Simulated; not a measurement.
# Preparing LiTaF6 (R-3) as a host crystal, part 2 of 2

Before any defect goes in: LiTaF6 (R-3) at rest, and how it screens a charge.

Plane-wave PAW DFT, LDA; relaxation of the host's cell and atoms (the session's first sound run).

So far: Starting point; Host cell relaxation. The relaxed cell has a = 5.027, c = 13.364 Å (conventional setting).

## 3. Dielectric tensors of the host

The response to a uniform electric field gives the electronic dielectric tensor.

This step: plane-wave PAW DFPT, LDA; dielectric tensors, Born charges and zone-centre modes of the host.

File eps/input.yaml:

```yaml
crystal:
  lattice:
    - [2.5133517852, 1.4510843462, 4.4546091467]
    - [-2.5133517852, 1.4510843462, 4.4546091467]
    - [0.0, -2.9021686431, 4.4546091628]
  atoms:
    - { symbol: Li, position: [0.5, 0.5, 0.5] }
    - { symbol: Ta, position: [1.0, 0.0, 0.0] }
    - { symbol: F, position: [0.6373392511, 0.2470680607, 0.8698738576] }
    - { symbol: F, position: [0.2470680607, 0.8698738576, 0.6373392511] }
    - { symbol: F, position: [0.8698738576, 0.6373392511, 0.2470680607] }
    - { symbol: F, position: [0.3626607489, 0.7529319393, 0.1301261424] }
    - { symbol: F, position: [0.7529319393, 0.1301261424, 0.3626607489] }
    - { symbol: F, position: [0.1301261424, 0.3626607489, 0.7529319393] }
basis:
  ecutwfc: 420
hamiltonian:
  xc: lda
kpoints:
  mp_grid: { grid: [6, 6, 6] }
scf:
  occupations: { method: fixed }
  max_iter: 100
phonons:
  method: dfpt
  dielectric: true
  rigid_motions: translations
```

Command:

```console
dft run input.yaml --threads 4 --pin off --max-ram 6594MiB --backend cpu --events-out ev --progress --plain --runs-dir out
```

Numbers of over 12 decimals in the logs are rounded to 6 here.

The program printed:

```text
[...]
Crystal: 8 atoms, lattice volume = 97.478 Å³
Basis set: ecut = 420 eV, 1911 PW (Γ), exchange–correlation on 72×72×72 points (8 copies of the dense FFT grid, shifted against one another)
Bands: 37, of which v1, the nominal top of the filled ones, is band 29 counted from 1 (28 counted from 0)
Symmetry: 6 space group operations
k-points: 112 of 216 (irreducible under 1 space group operation, time reversal used)
[...]
SCF iter   1: F=—  HF=-14656.029722 eV  |F-HF|=—  |Δ(HF+E_count)|=         —  Δρ=2.18e-2  dr2=3.58e-1  ethr=1.77e-3  ⟨swp⟩=4.1  Hψ=15531  notcnv=0  defer=562
[...]
SCF iter   9: F=-14655.931893 eV  HF=-14655.931893 eV  |F-HF|=5.46e-12  |Δ(HF+E_count)|=  2.82e-10  Δρ=9.68e-8  dr2=9.69e-12  ethr=1.00e-12  ⟨swp⟩=12.3  Hψ=24266  notcnv=0
SCF 1 converged in 9 iterations: F = -14655.931893 eV  dr2 = 9.69e-12
[...]
NSCF: frozen V_eff on 6 k-points
DFPT response loops at Γ: preconditioner auto → none (the input reference at scf.mixing.eps_inf says where Resta's filter doesn't serve); β = 0.50; Broyden in place of MSR1
SCF converged after 9 iterations
Free energy (F): -14655.931893 eV
[...]
Internal energy: -14655.931893 eV  (E = F + TS)
E sigma→0 (E₀):  -14655.931893 eV
Fermi energy:    0.638697 eV
[...]
--- Band table (eV; the first three rows and the last of 112) ---
[...]
[... further k-points left out ...]
--- Phonons (Γ-DFPT): 7 representative perturbations + reference, on 112 of 216 k-points (Σ response iterations 28) ---
  k mesh reduced under 1 symmetry operation, with k and −k counted as one. Each operation leaves every solved perturbation unchanged. A smaller set is not considered because the run solves the response to a homogeneous field
  ASR residual: 3.959e-5 → 0.000e0 eV/Å²; symmetrization residual: 1.908e-6 eV/Å²
  ASR residual per site (eV/Å²): 3.96e-5 3.12e-5 3.31e-5 3.25e-5 3.40e-5 3.31e-5 3.25e-5 3.40e-5
  Γ frequencies (cm⁻¹): 0.00 0.00 0.00 88.25 88.25 142.45 143.75 143.75 168.58 199.08 199.08 200.70 285.50 285.51 285.51 357.20 357.20 365.95 582.41 582.41 586.88 589.31 589.31 708.69
  ε∞ (high-frequency dielectric tensor):
        2.331917    -0.000000     0.000000
        0.000000     2.331917    -0.000000
       -0.000000    -0.000000     2.323604
  ε⁰ (static dielectric tensor: ions relaxed, cell fixed):
        6.245016    -0.000000    -0.000000
        0.000000     6.245016     0.000000
       -0.000000     0.000000     6.421068
  ε⁰ − ε∞ (ionic part):
        3.913099    -0.000000    -0.000000
       -0.000000     3.913099     0.000000
       -0.000000     0.000000     4.097464
  softest optical mode at Γ: 88.25 cm⁻¹; the repairs (sum rule, projections) moved no ω² at Γ by more than (1.84 cm⁻¹)²
  Born effective charges Z* (e; rows j = field, columns β = displacement):
    site 0:
         1.25904   -0.19968    0.00000
         0.19968    1.25904    0.00000
        -0.00000    0.00000    1.37924
    site 1:
         5.16580    0.14340   -0.00000
        -0.14340    5.16580   -0.00000
         0.00000   -0.00000    5.00956
    site 2:
        -1.49634    0.19234   -0.66279
         0.17358   -0.64527    0.15178
        -0.65423    0.14104   -1.06480
    site 3:
        -1.01649   -0.45063    0.46284
        -0.46939   -1.12513    0.49810
         0.44926    0.49606   -1.06480
    site 4:
        -0.69959    0.28643    0.19995
         0.26767   -1.44202   -0.64988
         0.20497   -0.63710   -1.06480
    site 5:
        -1.49634    0.19234   -0.66279
         0.17358   -0.64527    0.15178
        -0.65423    0.14104   -1.06480
    site 6:
        -1.01649   -0.45063    0.46284
        -0.46939   -1.12513    0.49810
         0.44926    0.49606   -1.06480
    site 7:
        -0.69959    0.28643    0.19995
         0.26767   -1.44202   -0.64988
         0.20497   -0.63710   -1.06480
  Z* charge neutrality: 4.308e-5 e pre-enforcement
  k-mesh period / interband length: 30.2 Å / 0.90 Å = 33.70 at k = (0.0000, 0.0000, 0.0000), direct gap 6.704 eV — 14 or more, which is no proof of convergence
  optical modes at Γ without the LO–TO term, one row a degenerate level:
      ω (cm⁻¹)  modes    IR ((D/Å)²/amu)
         88.25      2             0.0000
        142.45      1             0.0000
        143.75      2             0.3356
        168.58      1             0.1868
        199.08      2             7.1923
        200.70      1             3.9592
        285.50      1             0.0000
        285.51      2             0.0000
        357.20      2            12.6458
        365.95      1             7.3029
        582.41      2            20.6460
        586.88      1             9.5991
        589.31      2             0.0000
        708.69      1             0.0000
  optical modes at Γ + LO–TO along q̂ = [1.0000, 0.0000, 0.0000]:
      ω (cm⁻¹)  modes    IR ((D/Å)²/amu)
         88.25      2             0.0000
        142.45      1             0.0000
        143.75      1             0.1678
        145.23      1             0.0122
        168.58      1             0.1868
        199.08      1             3.5961
        200.70      1             3.9592
        235.69      1             0.7245
        285.50      1             0.0000
        285.51      2             0.0000
        357.20      1             6.3229
        365.95      1             7.3029
        415.48      1             3.0696
        582.41      1            10.3230
        586.88      1             9.5991
        589.31      2             0.0000
        685.08      1            16.6035
        708.69      1             0.0000
  optical modes at Γ + LO–TO along q̂ = [0.0000, 1.0000, 0.0000]:
      ω (cm⁻¹)  modes    IR ((D/Å)²/amu)
         88.25      2             0.0000
        142.45      1             0.0000
        143.75      1             0.1678
        145.23      1             0.0122
        168.58      1             0.1868
        199.08      1             3.5961
        200.70      1             3.9592
        235.69      1             0.7245
        285.50      1             0.0000
        285.51      2             0.0000
        357.20      1             6.3229
        365.95      1             7.3029
        415.48      1             3.0696
        582.41      1            10.3230
        586.88      1             9.5991
        589.31      2             0.0000
        685.08      1            16.6035
        708.69      1             0.0000
  optical modes at Γ + LO–TO along q̂ = [0.0000, 0.0000, 1.0000]:
      ω (cm⁻¹)  modes    IR ((D/Å)²/amu)
         88.25      2             0.0000
        142.45      1             0.0000
        143.75      2             0.3356
        169.59      1             0.0068
        199.08      2             7.1923
        239.95      1             0.7607
        285.50      1             0.0000
        285.51      2             0.0000
        357.20      2            12.6458
        431.91      1             3.5092
        582.41      2            20.6460
        589.31      2             0.0000
        687.28      1            16.7713
        708.69      1             0.0000
```

Elapsed: 86 s, on 4 threads of Intel Xeon Platinum 8488C (Sapphire Rapids), shared host; peak memory 1.7 GiB.

The column dr2 measures how far the density is from self-consistency, as an energy; F and HF (Harris–Foulkes) agree once it is small.

Electronic dielectric tensor:

```
2.33 0.00 0.00
0.00 2.33 0.00
0.00 0.00 2.32
```

Static dielectric tensor:

```
6.25 0.00 0.00
0.00 6.25 0.00
0.00 0.00 6.42
```

The principal values of the electronic dielectric tensor are 2.32, 2.33 and 2.33. The principal values of the static dielectric tensor are 6.25, 6.25 and 6.42.

## 4. What came out

```
primitive cell vectors, lengths             : 5.317, 5.317, 5.317 Å
electronic dielectric constant              : principal values (2.32, 2.33, 2.33)
static dielectric constant                  : principal values (6.25, 6.25, 6.42)
gap on the k-mesh of the response run (LDA) : 6.57 eV
```

From the first step to the last the energy fell by 0.055 eV, across changes of basis, and the largest move was 0.05 Å (F7 and 5 other atoms alike). The k-mesh can miss the band edges, so this gap is an upper bound at this level. All at zero temperature.

[Logs are printed without paths, hosts, clocks, repeated set-up lines and the standing remarks that a program may print on its own settings, such as how far it seeks lower states.]

[Hosts, paths, dates, database ids (printed as entryN), source tags and the programs' standing remarks are cut or masked in the printed files.]

[Runs of the host that timed out are not shown.]

[For some hosts the program warned that the k-mesh of the response run may be too coarse for force constants and the static dielectric constant; such warnings are not always shown.]
